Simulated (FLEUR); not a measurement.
# GdOF: parallel and opposed starts, part 2 of 3

Does GdOF prefer parallel or opposed moments?

FLEUR MaX-R8.1; PBE with U = 6 eV on Gd f; all-electron FLAPW, Dirac cores, scalar-relativistic bands.

So far, largest spin moment in the muffin-tin sphere (μB): step 2 (order 1, typed as ferro ++) 7.00.

## (3) Run 2 (antiferro +-)

An opposed order shows whether neighbours prefer unlike signs.

File inp.xml:

```
<?xml version="1.0" encoding="UTF-8" standalone="no"?>
<fleurInput fleurInputVersion="0.39">
   <comment>
      GdOF
   </comment>
   <calculationSetup>
      <cutoffs Kmax="3.92" Gmax="11.8" GmaxXC="11.8" numbands="0"/>
      <scfLoop itmax="130" minDistance="0.0001" maxIterBroyd="15" imix="Anderson" alpha="0.05" precondParam="0.0" spinf="2.0" sdNocoIR="T"/>
      <coreElectrons ctail="T" frcor="F" kcrel="0" coretail_lmax="0"/>
      <xcFunctional name="pbe" relativisticCorrections="F"/>
      <magnetism jspins="2"/>
      <soc l_soc="F" theta="0.0" phi="0.0" spav="F"/>
      <expertModes spex="0" secvar="F"/>
      <geometryOptimization l_f="F" forcealpha="1.0" forcemix="BFGS" epsdisp="0.00001" epsforce="0.00001"/>
      <ldaU l_linMix="F" mixParam="0.05" spinf="1.0"/>
   </calculationSetup>
   <cell>
      <bzIntegration valenceElectrons="62.0" mode="hist" fermiSmearingEnergy="0.00183747">
         <kPointListSelection listName="default-1"/>
         <xi:include xmlns:xi="http://www.w3.org/2001/XInclude" href="kpts.xml"> </xi:include>
      </bzIntegration>
      <xi:include xmlns:xi="http://www.w3.org/2001/XInclude" href="sym.xml"> </xi:include>
      <bulkLattice scale="1.0">
         <bravaisMatrix>
            <row-1>    3.6478717315880766     2.1060997262013488    12.1315391094746392</row-1>
            <row-2>   -3.6478717315880766     2.1060997262013488    12.1315391094746392</row-2>
            <row-3>    0.0000000000000000    -4.2121994524026976    12.1315391094746392</row-3>
         </bravaisMatrix>
      </bulkLattice>
   </cell>
   <atomSpecies>
      <species name="Gadolinium7.001" element="Gd" atomicNumber="64">
         <mtSphere radius="2.71" gridPoints="895" logIncrement="0.015"/>
         <atomicCutoffs lmax="10" lnonsphr="8"/>
         <electronConfig flipSpins="F">
            <coreConfig>(1s1/2) (2s1/2) (2p1/2) (2p3/2) (3s1/2) (3p1/2) (3p3/2) (4s1/2) (3d3/2) (3d5/2) (4p1/2) (4p3/2) (4d3/2) (4d5/2)</coreConfig>
            <valenceConfig>(5s1/2) (5p1/2) (5p3/2) (6s1/2) (4f5/2) (4f7/2) (5d3/2) (5d5/2)</valenceConfig>
            <stateOccupation state="(4f5/2)" spinUp="2.5005" spinDown="0.4995"/>
            <stateOccupation state="(4f7/2)" spinUp="4.0" spinDown="0.0"/>
            <stateOccupation state="(5d3/2)" spinUp="0.4" spinDown="0.0"/>
            <stateOccupation state="(5d5/2)" spinUp="0.6" spinDown="0.0"/>
         </electronConfig>
         <energyParameters s="6" p="6" d="5" f="4"/>
         <ldaU l="3" U="6.0" J="0.0" l_amf="F"/>
         <lo type="SCLO" l="0" n="5" eDeriv="0"/>
         <lo type="SCLO" l="1" n="5" eDeriv="0"/>
      </species>
      <species name="Gadolinium-7.001" element="Gd" atomicNumber="64">
         <mtSphere radius="2.71" gridPoints="895" logIncrement="0.015"/>
         <atomicCutoffs lmax="10" lnonsphr="8"/>
         <electronConfig flipSpins="F">
            <coreConfig>(1s1/2) (2s1/2) (2p1/2) (2p3/2) (3s1/2) (3p1/2) (3p3/2) (4s1/2) (3d3/2) (3d5/2) (4p1/2) (4p3/2) (4d3/2) (4d5/2)</coreConfig>
            <valenceConfig>(5s1/2) (5p1/2) (5p3/2) (6s1/2) (4f5/2) (4f7/2) (5d3/2) (5d5/2)</valenceConfig>
            <stateOccupation state="(4f5/2)" spinUp="0.4995" spinDown="2.5005"/>
            <stateOccupation state="(4f7/2)" spinUp="0.0" spinDown="4.0"/>
            <stateOccupation state="(5d3/2)" spinUp="0.0" spinDown="0.4"/>
            <stateOccupation state="(5d5/2)" spinUp="0.0" spinDown="0.6"/>
         </electronConfig>
         <energyParameters s="6" p="6" d="5" f="4"/>
         <ldaU l="3" U="6.0" J="0.0" l_amf="F"/>
         <lo type="SCLO" l="0" n="5" eDeriv="0"/>
         <lo type="SCLO" l="1" n="5" eDeriv="0"/>
      </species>
      <species name="Oxygen (O)" element="O" atomicNumber="8">
         <mtSphere radius="1.53" gridPoints="507" logIncrement="0.021"/>
         <atomicCutoffs lmax="6" lnonsphr="4"/>
         <electronConfig flipSpins="F">
            <coreConfig>(1s1/2)</coreConfig>
            <valenceConfig>(2s1/2) (2p1/2) (2p3/2)</valenceConfig>
            <stateOccupation state="(2p1/2)" spinUp="0.666667" spinDown="0.666667"/>
            <stateOccupation state="(2p3/2)" spinUp="1.333333" spinDown="1.333333"/>
         </electronConfig>
         <energyParameters s="2" p="2" d="3" f="4"/>
      </species>
      <species name="Fluorine (F)" element="F" atomicNumber="9">
         <mtSphere radius="1.84" gridPoints="609" logIncrement="0.018"/>
         <atomicCutoffs lmax="8" lnonsphr="6"/>
         <electronConfig flipSpins="F">
            <coreConfig>(1s1/2)</coreConfig>
            <valenceConfig>(2s1/2) (2p1/2) (2p3/2)</valenceConfig>
            <stateOccupation state="(2p1/2)" spinUp="0.833333" spinDown="0.833333"/>
            <stateOccupation state="(2p3/2)" spinUp="1.666667" spinDown="1.666667"/>
         </electronConfig>
         <energyParameters s="2" p="2" d="3" f="4"/>
      </species>
   </atomSpecies>
   <atomGroups>
      <atomGroup species="Gadolinium7.001">
         <relPos label="                   1">.2415341300 .2415341300 .2415341300</relPos>
         <force calculate="T" relaxXYZ="TTT"/>
      </atomGroup>
      <atomGroup species="Gadolinium-7.001">
         <relPos label="                   2">-.2415341300 -.2415341300 -.2415341300</relPos>
         <force calculate="T" relaxXYZ="TTT"/>
      </atomGroup>
      <atomGroup species="Oxygen (O)">
         <relPos label="                   3">.1218324600 .1218324600 .1218324600</relPos>
         <force calculate="T" relaxXYZ="TTT"/>
      </atomGroup>
      <atomGroup species="Oxygen (O)">
         <relPos label="                   4">-.1218324600 -.1218324600 -.1218324600</relPos>
         <force calculate="T" relaxXYZ="TTT"/>
      </atomGroup>
      <atomGroup species="Fluorine (F)">
         <relPos label="                   5">.3699505700 .3699505700 .3699505700</relPos>
         <force calculate="T" relaxXYZ="TTT"/>
      </atomGroup>
      <atomGroup species="Fluorine (F)">
         <relPos label="                   6">-.3699505700 -.3699505700 -.3699505700</relPos>
         <force calculate="T" relaxXYZ="TTT"/>
      </atomGroup>
   </atomGroups>
   <output dos="F" band="F" slice="F">
      <bandDOS minEnergy="-.5*Htr" maxEnergy="0.5*Htr" sigma="0.015" storeEVData="T"/>
      <plotting iplot="0" polar="F">
         <plot TwoD="T" vec1="  1.0  0.0  0.0" vec2="  0.0  1.0  0.0" vec3="  0.0  0.0  1.0" zero="  0.0  0.0  0.0" file="plot"/>
      </plotting>
      <moessbauerParams electricFieldGradient="F" isomerShift="F" coreHyperfine="F" valenceHyperfine="F"/>
   </output>
</fleurInput>
```

File crystal.txt:

```
GdOF
&input film=F cartesian=F /
1.93037058868  1.11449997901  6.41973403000
-1.93037058868  1.11449997901  6.41973403000
0.00000000000  -2.22899995802  6.41973403000
1.8897261246
1.0 1.0 1.0

6
64 0.24153413000  0.24153413000  0.24153413000 : 7.001
64 0.75846587000  0.75846587000  0.75846587000 : -7.001
8 0.12183246000  0.12183246000  0.12183246000
8 0.87816754000  0.87816754000  0.87816754000
9 0.36995057000  0.36995057000  0.36995057000
9 0.63004943000  0.63004943000  0.63004943000

&kpt div1=6 div2=6 div3=6 gamma=T /
```

The run is started by

```bash
$ OMP_NUM_THREADS=1 inpgen -f crystal.txt > inpgen.log  # inp.xml is then edited as shown
$ OMP_NUM_THREADS=1 mpirun -n 4 fleur_MPI > fleur.log
```

The program printed:

```text
[banner, memory and clock lines left out]
Welcome to FLEUR        (www.flapw.de)
      MaX-Release 8.1          (www.max-centre.eu)

 ========== k-point set info ==========
 Selected k-point list: default-1
 k-point list type: mesh
 6 x 6 x 6
 Number of k points: 32

 ------------Calculation Setup---------------------------
 Number of PE/node        :            4
 Number of OMP-threads    :            1
 k-points in parallel     :            4
 pe's per k-point         :            1
 No of k-point loops      :            8
 Eigenvalue solver        :       lapack
 Number of basis functions:          618
 Approximate size of matrices (H+S) per k-point:         0.011 GB
 Iteration:     1   Distance:      24.71382099 me/bohr^3
 Iteration:     2   Distance:      23.70512487 me/bohr^3
 Iteration:     3   Distance:      16.51770690 me/bohr^3
 Iteration:     4   Distance:      13.29077222 me/bohr^3
 Iteration:     5   Distance:       4.84191489 me/bohr^3
 Iteration:     6   Distance:       0.84783818 me/bohr^3
 Iteration:     7   Distance:       1.01490798 me/bohr^3
 Iteration:     8   Distance:       0.46310197 me/bohr^3
 Iteration:     9   Distance:       0.37523094 me/bohr^3
 Iteration:    10   Distance:       0.05310421 me/bohr^3
 Iteration:    11   Distance:       0.03224186 me/bohr^3
 Iteration:    12   Distance:       0.01472448 me/bohr^3
 Iteration:    13   Distance:       0.00937864 me/bohr^3
 Iteration:    14   Distance:       0.00312045 me/bohr^3
 Iteration:    15   Distance:       0.00188896 me/bohr^3
 Iteration:    16   Distance:       0.00170553 me/bohr^3
 Iteration:    17   Distance:       0.00111501 me/bohr^3
 Iteration:    18   Distance:       0.00037891 me/bohr^3
 Iteration:    19   Distance:       0.00014222 me/bohr^3
 Iteration:    20   Distance:       0.00005696 me/bohr^3

 ********************************************************************
 Run finished successfully
 Stop message:
   all done
 ********************************************************************

--- out.xml (last complete iteration) ---
<iteration numberForCurrentRun="   20" overallNumber="   20">
         [... left out ...]
         <bandgap value="4.8926557463" units="eV"/>
         <sumValenceSingleParticleEnergies value="-10.0450425484" units="Htr"/>
         <FermiEnergy value="0.2310458628" units="Htr"/>
         <valenceDensity>
            <mtCharges spin="1">
               <mtCharge atomType="1" total="11.4658051" s="1.0617124" p="2.9928681" d="0.3673480" f="7.0195110"/>
               <mtCharge atomType="2" total="4.4645365" s="1.0544369" p="2.9703979" d="0.3188854" f="0.0962827"/>
               <mtCharge atomType="3" total="2.4955107" s="0.7617813" p="1.7308964" d="0.0023874" f="0.0003755"/>
               <mtCharge atomType="4" total="2.4806057" s="0.7600939" p="1.7173877" d="0.0026018" f="0.0004340"/>
               <mtCharge atomType="5" total="3.4048212" s="0.9336334" p="2.4654532" d="0.0045490" f="0.0009428"/>
               <mtCharge atomType="6" total="3.4018041" s="0.9334756" p="2.4621336" d="0.0048639" f="0.0010399"/>
            </mtCharges>
            <mtCharges spin="2">
               <mtCharge atomType="1" total="4.4645365" s="1.0544369" p="2.9703979" d="0.3188854" f="0.0962827"/>
               <mtCharge atomType="2" total="11.4658051" s="1.0617124" p="2.9928681" d="0.3673480" f="7.0195110"/>
               <mtCharge atomType="3" total="2.4806057" s="0.7600939" p="1.7173877" d="0.0026018" f="0.0004340"/>
               <mtCharge atomType="4" total="2.4955107" s="0.7617813" p="1.7308964" d="0.0023874" f="0.0003755"/>
               <mtCharge atomType="5" total="3.4018041" s="0.9334756" p="2.4621336" d="0.0048639" f="0.0010399"/>
               <mtCharge atomType="6" total="3.4048212" s="0.9336334" p="2.4654532" d="0.0045490" f="0.0009428"/>
            </mtCharges>
            <spinDependentCharge spin="1" total="31.0000000" interstitial="3.2869167" mtSpheres="27.7130833"/>
            <spinDependentCharge spin="2" total="31.0000000" interstitial="3.2869167" mtSpheres="27.7130833"/>
            <totalCharge value="62.0000000000"/>
         </valenceDensity>
         [... left out ...]
         <magneticMomentsInMTSpheres units="muBohr">
            <globalMagMoment atomType="1" vec="0.00000   0.00000   7.00127"/>
            <localMagMoment atomType="1" vec="0.00000   0.00000   7.00127"/>
            <globalMagMoment atomType="2" vec="0.00000   0.00000  -7.00127"/>
            <localMagMoment atomType="2" vec="0.00000   0.00000  -7.00127"/>
            <globalMagMoment atomType="3" vec="0.00000   0.00000   0.01491"/>
            <localMagMoment atomType="3" vec="0.00000   0.00000   0.01491"/>
            <globalMagMoment atomType="4" vec="0.00000   0.00000  -0.01491"/>
            <localMagMoment atomType="4" vec="0.00000   0.00000  -0.01491"/>
            <globalMagMoment atomType="5" vec="0.00000   0.00000   0.00302"/>
            <localMagMoment atomType="5" vec="0.00000   0.00000   0.00302"/>
            <globalMagMoment atomType="6" vec="0.00000   0.00000  -0.00302"/>
            <localMagMoment atomType="6" vec="0.00000   0.00000  -0.00302"/>
         </magneticMomentsInMTSpheres>
         [... left out ...]
         <totalEnergy value="   -22911.8973024620" units="Htr">
            <sumOfEigenvalues value="   -14054.7579548301">
               <coreElectrons value="-14044.7129122817"/>
               <valenceElectrons value="-10.0450425484"/>
            </sumOfEigenvalues>
            <densityCoulombPotentialIntegral value="-38304.2001930484"/>
            <densityEffectivePotentialIntegral value="-39007.9405438458"/>
            <chargeDenXCDenIntegral value="-538.9724437911"/>
            <FockExchangeEnergyValence value="0.0000000000"/>
            <FockExchangeEnergyCore value="0.0000000000"/>
         [... left out ...]
            <dftUCorrection value="-1.5525599000"/>
            <tkbTimesEntropy value="0.0000000000"/>
            <freeEnergy value="-22911.8973024620"/>
            <extrapolationTo0K value="-22911.8973024620"/>
         </totalEnergy>
         [... left out ...]
         <ldaUDensityMatrixConvergence>
            <distance spin="1" distance="0.000001"/>
            <distance spin="2" distance="0.000001"/>
         </ldaUDensityMatrixConvergence>
         <densityConvergence units="me/bohr^3">
            <chargeDensity spin="1" distance="0.0000328603"/>
            <chargeDensity spin="2" distance="0.0000328603"/>
            <overallChargeDensity distance="0.0000569615"/>
            <spinDensity distance="0.0000327809"/>
         </densityConvergence>
      </iteration>
```

The job ended after 2.4 min (4 MPI ranks of Arm Neoverse V1, shared host; peak memory 0.51 GiB).

Spin moment in the muffin-tin sphere by atom:

```
atom  spin moment in the muffin-tin sphere (μB)
 Gd1                                       7.00
 Gd2                                      -7.00
  O3                                       0.01
  O4                                      -0.01
  F5                                       0.00
  F6                                       0.00
```

Read from the output:

| Item | Value |
| --- | --- |
| free energy | -623464.4871 eV |
| program's band gap on this mesh (in a metal only a level spacing) | 4.893 eV |
| magnetization | 0 μB |
| final state | antiferromagnetic |

It lies 1.04 meV a seeded atom under the first start, and its largest moment is 7.00 μB against 7.00 μB.

## (4) An attempt with other settings

A slip in the input shows what the program catches and what it lets pass.

File inp.xml:

```
<?xml version="1.0" encoding="UTF-8" standalone="no"?>
<fleurInput fleurInputVersion="0.39">
   <comment>
      GdOF
   </comment>
   <calculationSetup>
      <cutoffs Kmax="3.92" Gmax="11.8" GmaxXC="11.8" numbands="0"/>
      <scfLoop itmax="60" minDistance="0.0001" maxIterBroyd="15" imix="Anderson" alpha="0.05" precondParam="0.0" spinf="2.0" sdNocoIR="T"/>
      <coreElectrons ctail="T" frcor="F" kcrel="0" coretail_lmax="0"/>
      <xcFunctional name="pbe" relativisticCorrections="F"/>
      <magnetism jspins="1" l_noco="T"/>
      <soc l_soc="F" theta="0.0" phi="0.0" spav="F"/>
      <expertModes spex="0" secvar="F"/>
      <geometryOptimization l_f="F" forcealpha="1.0" forcemix="BFGS" epsdisp="0.00001" epsforce="0.00001"/>
      <ldaU l_linMix="F" mixParam="0.05" spinf="1.0"/>
   </calculationSetup>
   <cell>
      <bzIntegration valenceElectrons="62.0" mode="hist" fermiSmearingEnergy="0.00183747">
         <kPointListSelection listName="default-1"/>
         <xi:include xmlns:xi="http://www.w3.org/2001/XInclude" href="kpts.xml"> </xi:include>
      </bzIntegration>
      <xi:include xmlns:xi="http://www.w3.org/2001/XInclude" href="sym.xml"> </xi:include>
      <bulkLattice scale="1.0">
         <bravaisMatrix>
            <row-1>    3.6478717315880766     2.1060997262013488    12.1315391094746392</row-1>
            <row-2>   -3.6478717315880766     2.1060997262013488    12.1315391094746392</row-2>
            <row-3>    0.0000000000000000    -4.2121994524026976    12.1315391094746392</row-3>
         </bravaisMatrix>
      </bulkLattice>
   </cell>
   <atomSpecies>
      <species name="Gadolinium7.001" element="Gd" atomicNumber="64">
         <mtSphere radius="2.71" gridPoints="895" logIncrement="0.015"/>
         <atomicCutoffs lmax="10" lnonsphr="8"/>
         <electronConfig flipSpins="F">
            <coreConfig>(1s1/2) (2s1/2) (2p1/2) (2p3/2) (3s1/2) (3p1/2) (3p3/2) (4s1/2) (3d3/2) (3d5/2) (4p1/2) (4p3/2) (4d3/2) (4d5/2)</coreConfig>
            <valenceConfig>(5s1/2) (5p1/2) (5p3/2) (6s1/2) (4f5/2) (4f7/2) (5d3/2) (5d5/2)</valenceConfig>
            <stateOccupation state="(4f5/2)" spinUp="2.5005" spinDown="0.4995"/>
            <stateOccupation state="(4f7/2)" spinUp="4.0" spinDown="0.0"/>
            <stateOccupation state="(5d3/2)" spinUp="0.4" spinDown="0.0"/>
            <stateOccupation state="(5d5/2)" spinUp="0.6" spinDown="0.0"/>
         </electronConfig>
         <energyParameters s="6" p="6" d="5" f="4"/>
         <ldaU l="3" U="6.0" J="0.0" l_amf="F"/>
         <lo type="SCLO" l="0" n="5" eDeriv="0"/>
         <lo type="SCLO" l="1" n="5" eDeriv="0"/>
      </species>
      <species name="Oxygen (O)" element="O" atomicNumber="8">
         <mtSphere radius="1.53" gridPoints="507" logIncrement="0.021"/>
         <atomicCutoffs lmax="6" lnonsphr="4"/>
         <electronConfig flipSpins="F">
            <coreConfig>(1s1/2)</coreConfig>
            <valenceConfig>(2s1/2) (2p1/2) (2p3/2)</valenceConfig>
            <stateOccupation state="(2p1/2)" spinUp="0.666667" spinDown="0.666667"/>
            <stateOccupation state="(2p3/2)" spinUp="1.333333" spinDown="1.333333"/>
         </electronConfig>
         <energyParameters s="2" p="2" d="3" f="4"/>
      </species>
      <species name="Fluorine (F)" element="F" atomicNumber="9">
         <mtSphere radius="1.84" gridPoints="609" logIncrement="0.018"/>
         <atomicCutoffs lmax="8" lnonsphr="6"/>
         <electronConfig flipSpins="F">
            <coreConfig>(1s1/2)</coreConfig>
            <valenceConfig>(2s1/2) (2p1/2) (2p3/2)</valenceConfig>
            <stateOccupation state="(2p1/2)" spinUp="0.833333" spinDown="0.833333"/>
            <stateOccupation state="(2p3/2)" spinUp="1.666667" spinDown="1.666667"/>
         </electronConfig>
         <energyParameters s="2" p="2" d="3" f="4"/>
      </species>
   </atomSpecies>
   <atomGroups>
      <atomGroup species="Gadolinium7.001">
         <relPos label="                   1">.2415341300 .2415341300 .2415341300</relPos>
         <relPos label="                   2">-.2415341300 -.2415341300 -.2415341300</relPos>
         <force calculate="T" relaxXYZ="TTT"/>
      </atomGroup>
      <atomGroup species="Oxygen (O)">
         <relPos label="                   3">.1218324600 .1218324600 .1218324600</relPos>
         <relPos label="                   4">-.1218324600 -.1218324600 -.1218324600</relPos>
         <force calculate="T" relaxXYZ="TTT"/>
      </atomGroup>
      <atomGroup species="Fluorine (F)">
         <relPos label="                   5">.3699505700 .3699505700 .3699505700</relPos>
         <relPos label="                   6">-.3699505700 -.3699505700 -.3699505700</relPos>
         <force calculate="T" relaxXYZ="TTT"/>
      </atomGroup>
   </atomGroups>
   <output dos="F" band="F" slice="F">
      <bandDOS minEnergy="-.5*Htr" maxEnergy="0.5*Htr" sigma="0.015" storeEVData="T"/>
      <plotting iplot="0" polar="F">
         <plot TwoD="T" vec1="  1.0  0.0  0.0" vec2="  0.0  1.0  0.0" vec3="  0.0  0.0  1.0" zero="  0.0  0.0  0.0" file="plot"/>
      </plotting>
      <moessbauerParams electricFieldGradient="F" isomerShift="F" coreHyperfine="F" valenceHyperfine="F"/>
   </output>
</fleurInput>
```

File crystal.txt:

```
GdOF
&input film=F cartesian=F /
1.93037058868  1.11449997901  6.41973403000
-1.93037058868  1.11449997901  6.41973403000
0.00000000000  -2.22899995802  6.41973403000
1.8897261246
1.0 1.0 1.0

6
64 0.24153413000  0.24153413000  0.24153413000 : 7.001
64 0.75846587000  0.75846587000  0.75846587000 : 7.001
8 0.12183246000  0.12183246000  0.12183246000
8 0.87816754000  0.87816754000  0.87816754000
9 0.36995057000  0.36995057000  0.36995057000
9 0.63004943000  0.63004943000  0.63004943000

&kpt div1=6 div2=6 div3=6 gamma=T /
```

The program printed:

```text
Welcome to FLEUR        (www.flapw.de)
      MaX-Release 8.1          (www.max-centre.eu)
**************FLEUR-Error*****************
Error message: l_noco=T requires jspins=2
Error occurred in subroutine: fleurinput_postprocess
Error from PE:0/4
*****************************************

Memory (rank 0): 0.027 GB (peak 0.026 GB)
```

Wall time 2.5 s (4 MPI ranks); peak memory 0.12 GiB.

The program refused the input before any cycle.

The program's message: “l_noco=T requires jspins=2”

The fault in the input: non-collinear spins with one spin channel.

Non-collinear spins need jspins = 2.

## (5) Ranking

Free energies are divided by the number of seeded atoms.

Orders:

```
       start        final state  typed order kept  energy over the lowest (meV a seeded atom)  largest sphere moment (μB)  net moment (μB a primitive cell)  mesh matched  CPU time (s)
    ferro ++      ferromagnetic               yes                                       1.038                       6.998                                14           yes           311
antiferro +-  antiferromagnetic               yes                                           0                       7.001                                 0           yes         567.7
```

(Continued in part 3 of 3.)

[Logs and program files are shortened in this print: banners, set-up blocks, solver, clock and traceback lines can be left out without a mark of their own.]

[Logs are printed without paths, hosts, clocks, repeated set-up lines and the standing remarks that a program may print on its own settings, such as how far it seeks lower states.]

[Hosts, paths, dates, database ids (printed as entryN), source tags and the programs' standing remarks are cut or masked in the printed files.]

[Where a cell is said to come from a database of computed structures, the database is the Materials Project.]
